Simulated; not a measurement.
# P_C in Rb2PtC2 (P-3m1), charge 0, part 2 of 2

One charge state (0) of a substitutional impurity in Rb2PtC2 (P-3m1), run in a cell of 40 host atoms with 1 C taken out and 1 P put in.

Plane-wave PAW DFT, PBEsol; relaxation and single points of a defect supercell.

So far: Set-up; Geometry, PBEsol.

## 3. Single point

Level of this step: plane-wave PAW DFT, PBEsol; single point of a neutral defect supercell on the structure relaxed with PBEsol.

This run also reports how far each state near the gap is spread, and the spin density at the nuclei.

Input file q0_M1.point/input.yaml:

```yaml
crystal:
  checkpoint: "../q0_M1.relax.run"
  host: checkpoint
basis:
  ecutwfc: 420
  xc_grid: 2
hamiltonian:
  xc: pbesol
kpoints:
  mp_grid: { grid: [1, 1, 1], shift: [0.25, 0.25, 0.25] }
magnetization:
  spin_polarized: true
  initial_magnetization: 1
  spin_locking: { lock_magnetization: hard }
scf:
  occupations: { method: fixed }
  max_iter: 100
output:
  forces: true
  eigenvalues: true
  charged_corrections:
    epsilon: [3.53, 3.53, 15.04]
    static_epsilon: [6.22, 6.22, 25.74]
    defect_position: [0.5, 0.5, 0.688972]
  eigenstates: { localisation: true }
  populations: true
  efg: {}
checkpoint:
  read: "../q0_M1.relax.run"
  write: "../q0_M1.point.run"
  compress: false
  write_wavefunctions: false
  write_every: 100000
```

The run is started by

```
dft run input.yaml --threads 2 --pin off --max-ram 3768MiB --backend cpu --events-out ev --progress --plain --runs-dir out
```

Numbers of over 12 decimals in the logs are rounded to 6 here.

What it wrote:

```text
[...]
crystal.checkpoint: the structure is that of <dir>, a `relax` run, at its step 12: its result, under pbesol at a charge of 0 e; 40 atoms read, 0 with a starting moment; crystal.structure_sha256 for this input is
Rb, Pt: output.efg is read without spin–orbit coupling, which moves field gradients at and beside such atoms by some per cent and up to a factor of two; PAW files take it under magnetization.noncollinear and magnetization.spin_orbit
[...]
Crystal: 40 atoms, lattice volume = 1027.138 Å³
Basis set: ecut = 420 eV, 20021 PW (Γ), exchange–correlation on 144×144×144 points (8 copies of the dense FFT grid, shifted against one another)
Bands: 217, of which v1, the nominal top of the filled ones, is band 177 counted from 1 (176 counted from 0)
Symmetry: 1 space group operations
[...]
k-points: 1
[...]
Stability of the state it starts from, as read at its close in the collinear treatment: not read negative (Ritz values of 1 − χ₀K, real part plus size of imaginary part, from 1.1 to 1.3, by its mixing steps under no symmetry); [...]
Starting moments: Σ|m| = 1 μB on 40 of 40 sites; this step starts from the density that it was given
[...]
SCF iter   1: F=—  HF=-154982.544458 eV  |F-HF|=—  |Δ(HF+E_count)|=         —  Δρ=8.11e-7 (↑7.89e-7 ↓8.11e-7)  dr2=4.52e-8  dr2_m=1.00e-10  M=1.000 μB ∫|m|=1.111 μB  β_m=0.30  ethr=4.05e-11  ⟨swp⟩=3.5  Hψ=1073  notcnv=0
[...]
SCF iter   2: F=-154982.544458 eV  HF=-154982.544458 eV  |F-HF|=1.52e-8  |Δ(HF+E_count)|=   3.26e-9  Δρ=4.45e-7 (↑4.40e-7 ↓4.45e-7)  dr2=1.36e-8  dr2_m=4.76e-11  M=1.000 μB ∫|m|=1.111 μB  ethr=1.28e-11  ⟨swp⟩=3.0  Hψ=940  notcnv=0
SCF 1 converged in 2 iterations: F = -154982.544458 eV  dr2 = 1.36e-8
[...]
SCF converged after 2 iterations
[...]
Magnetization: 1.0000 μB (177.0000 up, 176.0000 down)
Absolute magnetization: 1.1125 μB (∫|ρ↑−ρ↓|, with the PAW one-centre terms)
[...]
Per-site moments (μB) at R_I (Å): [(0.00252919, 1.288932), (0.00129417, 1.281145), (0.000430382, 0.807666), [... 37 left out ...]
Free energy (F): -154982.544458 eV
[...]
Internal energy: -154982.544458 eV  (E = F + TS)
E sigma→0 (E₀):  -154982.544458 eV
Fermi energy:    7.142454 (↑ 7.142454, ↓ 5.861585) eV
[...]
--- Forces (eV/Å), atoms counted from 1 ---
  atom   1  Rb    -0.00024254     0.00005837    -0.00036574
  atom   2  Rb    -0.00004839     0.00097805     0.00008909
  [... 3 atoms left out ...]
  atom   6  Rb     0.00104652     0.00116163     0.00085812
  atom   7  Rb     0.00000669     0.00032821     0.00020001
  [... 9 atoms left out ...]
  atom  17  Rb     0.00007600    -0.00066186    -0.00025998
  [... 8 atoms left out ...]
  atom  26  Rb    -0.00025358     0.00033968     0.00019079
  [... 6 atoms left out ...]
  atom  33  Pt    -0.00163158    -0.00057351     0.00006483
  [... 2 atoms left out ...]
  atom  36  Rb    -0.00060427    -0.00046278    -0.00052036
  atom  37  Rb    -0.00041250    -0.00075559     0.00040242
  atom  38  Pt     0.00187106    -0.00013067     0.00382436
  atom  39  C      0.00041883    -0.00108324    -0.00594664
  atom  40  P      0.00016476    -0.00054117     0.00526922
  max |Σ_I F_I| component: 1.33e-5 eV/Å
--- PAW observables at the nuclei: V_zz in 10²¹ V/m², potentials from the cell's mean, atoms counted from 1 ---
  [... 10 lines on atoms farther from the defect left out ...]
  atom   6  Rb V_zz =    -6.997308   η = 0.8491   by run symmetry: allowed
            electrostatic potential = -5306.037017 V   contact ρ = 361346.951640 e/Å³   contact ρ_s (e/Å³): all electrons -0.025944, valence -0.025635
  atom   7  Rb V_zz =    +6.734453   η = 0.4938   by run symmetry: allowed
[...]
atom  17  Rb V_zz =    +4.815941   η = 0.0212   by run symmetry: allowed
[...]
atom  26  Rb V_zz =    +4.199452   η = 0.2250   by run symmetry: allowed
[...]
atom  33  Pt V_zz =   -88.679721   η = 0.2521   by run symmetry: allowed
[...]
atom  36  Rb V_zz =    -7.990880   η = 0.7177   by run symmetry: allowed
[...]
atom  37  Rb V_zz =    +6.130715   η = 0.2324   by run symmetry: allowed
[...]
atom  38  Pt V_zz =   -75.884458   η = 0.1651   by run symmetry: allowed
[...]
atom  39  C  V_zz =    -4.172953   η = 0.5541   by run symmetry: allowed
[...]
atom  40  P  V_zz =    +6.791970   η = 0.6146   by run symmetry: allowed
[...]
--- Band table (eV) ---
[...]
--- Löwdin populations: 40 sites ---
  site symbol       q [e]    m [muB]
     0     Rb      8.2624     0.0028
     1     Rb      8.2678     0.0026
  [... 3 atoms left out ...]
     5     Rb      8.2608    -0.0000
     6     Rb      8.2687     0.0071
  [... 9 atoms left out ...]
    16     Rb      8.2706     0.0047
  [... 8 atoms left out ...]
    25     Rb      8.2693     0.0142
  [... 6 atoms left out ...]
    32     Pt     17.9532     0.0617
  [... 2 atoms left out ...]
    35     Rb      8.2639     0.0009
    36     Rb      8.2624     0.0034
    37     Pt     18.1626     0.0556
    38      C      4.8561     0.4045
    39      P      5.1514     0.1132
  spilling = 0.005125 (of n_electrons = 353.000000)
```

Run time: 46 s. Hardware: 2 threads of Arm Neoverse V1, shared host; peak memory 2.3 GiB; 91 s of CPU time.

States next to the filling edge at the first k-point, on the run's own zero (eigenstates.tsv). The participation number counts the atoms that a state is spread over, of 40; bands count from 0.

```
spin  band  energy (eV)  occupation  participation  largest share on  share
down   170        5.747        1.00            9.7               Pt3   0.19
down   171        5.783        1.00            8.5               Pt3   0.20
down   172        5.817        1.00           11.2              Pt13   0.16
down   173        5.826        1.00           16.2              Pt23   0.10
down   174        5.840        1.00            9.9              Pt13   0.18
down   175        5.862        1.00            8.3              Pt23   0.21
down   176        7.505        0.00            8.5               C39   0.22
down   177        7.747        0.00           12.0              Pt38   0.14
down   178        8.029        0.00           26.2               Pt3   0.08
down   179        8.149        0.00           25.4               Pt3   0.10
down   180        8.291        0.00           24.4              Pt18   0.09
  up   171        5.781        1.00            8.5               Pt3   0.20
  up   172        5.816        1.00           11.2              Pt13   0.16
  up   173        5.826        1.00           16.2              Pt23   0.10
  up   174        5.837        1.00           10.2              Pt13   0.18
  up   175        5.860        1.00            8.4              Pt23   0.20
  up   176        7.143        1.00            7.3               C39   0.24
  up   177        7.676        0.00           11.1              Pt38   0.14
  up   178        8.025        0.00           26.2               Pt3   0.08
  up   179        8.138        0.00           25.6               Pt3   0.09
  up   180        8.260        0.00           27.3              Pt28   0.07
  up   181        8.322        0.00           22.5              Pt28   0.09
```

Under PBEsol at one point at (¼, ¼, ¼), the highest filled state is spin up, spread over 7 of 40 atoms, and the lowest empty one, 0.36 eV above it, is spin down, spread over 9 of 40 atoms.

Valence electrons by atom (Löwdin), nearest atoms first, with the excess over far atoms of the same element, which can also hold differences between inequivalent host sites (the log counts sites from 0):

```
atom  distance from the centre (Å)  electrons  excess
 P40                          0.78      5.151       -
 C39                          1.26      4.856   0.274
Pt38                          2.25     18.163   0.051
Rb26                          2.94      8.269   0.009
Pt33                          3.11     17.953  -0.158
 Rb6                          3.41      8.261   0.001
Rb37                          3.51      8.262   0.002
Rb36                          3.55      8.264   0.004
```

The largest moments in the atoms' spheres: C39 0.15, Pt33 0.05, C34 0.03, Pt38 0.02, P40 0.02, Rb17 0.01 μB.

Isotropic hyperfine couplings from the contact spin densities (Fermi contact term with core polarisation, no dipolar part), the largest:

```
atom  isotope  distance from the centre (Å)  contact spin density (e/Å³)  A (MHz)
Pt38    195Pt                          2.25                         10.6   1526.9
Pt33    195Pt                          3.11                       -0.586    -84.6
 C34      13C                          4.14                        0.243     40.4
 C39      13C                          1.26                        0.179     29.8
Pt18    195Pt                          5.62                        0.165     23.9
Rb12     85Rb                          4.46                        0.347     22.3
Pt23    195Pt                          6.24                        0.134     19.3
Rb26     85Rb                          2.94                        0.192     12.3
Pt28    195Pt                          5.59                      -0.0820    -11.9
 Rb7     85Rb                          3.68                        0.159     10.2
```

## 4. Summary of results

```
charge                                                                 : 0
total moment                                                           : 1.00 μB, locked in the input
energy gained in the first finished relaxation of this state as set up : 9.03 eV, from the randomly displaced start
largest displacement from the ideal sites                              : 0.78 Å
neighbours of P40                                                      : C 1.65, Pt 2.19, Rb 3.12, Rb 3.17, Rb 3.23, Pt 3.45 Å
move of P40 off its site                                               : 0.78 Å
highest filled state at the first k-point                              : spin up, spread over 7 of 40 atoms
lowest empty state at the first k-point                                : 0.36 eV above it, spin down, spread over 9 of 40 atoms
largest contact hyperfine coupling                                     : 1527 MHz (195Pt, Pt38)
```

**Reading.** At charge 0 the cell relaxes by 9.03 eV from its start (a figure that depends in part on that start) in its first finished relaxation; after the last one (PBEsol) atoms stand up to 0.78 Å from the ideal sites; at the first k-point the highest filled state is spread over 7 of 40 atoms and the lowest empty one lies 0.36 eV above it. place-levels (PBEsol) holds charge 0 at 1 μB, and puts (+1/0) at 0.65 eV and (0/−1) at 1.07 eV (with band filling) above the valence top, with a gap of 1.07 eV. The energy fell by 9.026 eV from the randomly displaced start; against the sites as typed, P40 ends farthest off, by 0.78 Å, once the mean shift is taken out. P40 ends 0.78 Å from where it was put, so the defect's name tells the start alone. Limits: one k-point off the zone centre stands for the whole zone; PBEsol makes the gap too small and tends to spread out bound carriers; spin–orbit coupling, which can matter with heavy atoms, is left out.

[Logs are printed without paths, hosts, clocks, repeated set-up lines and the standing remarks that a program may print on its own settings, such as how far it seeks lower states.]

[Hosts, paths, dates, database ids (printed as entryN), source tags and the programs' standing remarks are cut or masked in the printed files.]

[A defect's name tells the site on which it was built; relaxed atoms can leave that site.]

[For some hosts the program warned that the k-mesh of the response run may be too coarse for force constants and the static dielectric constant; such warnings are not shown here.]
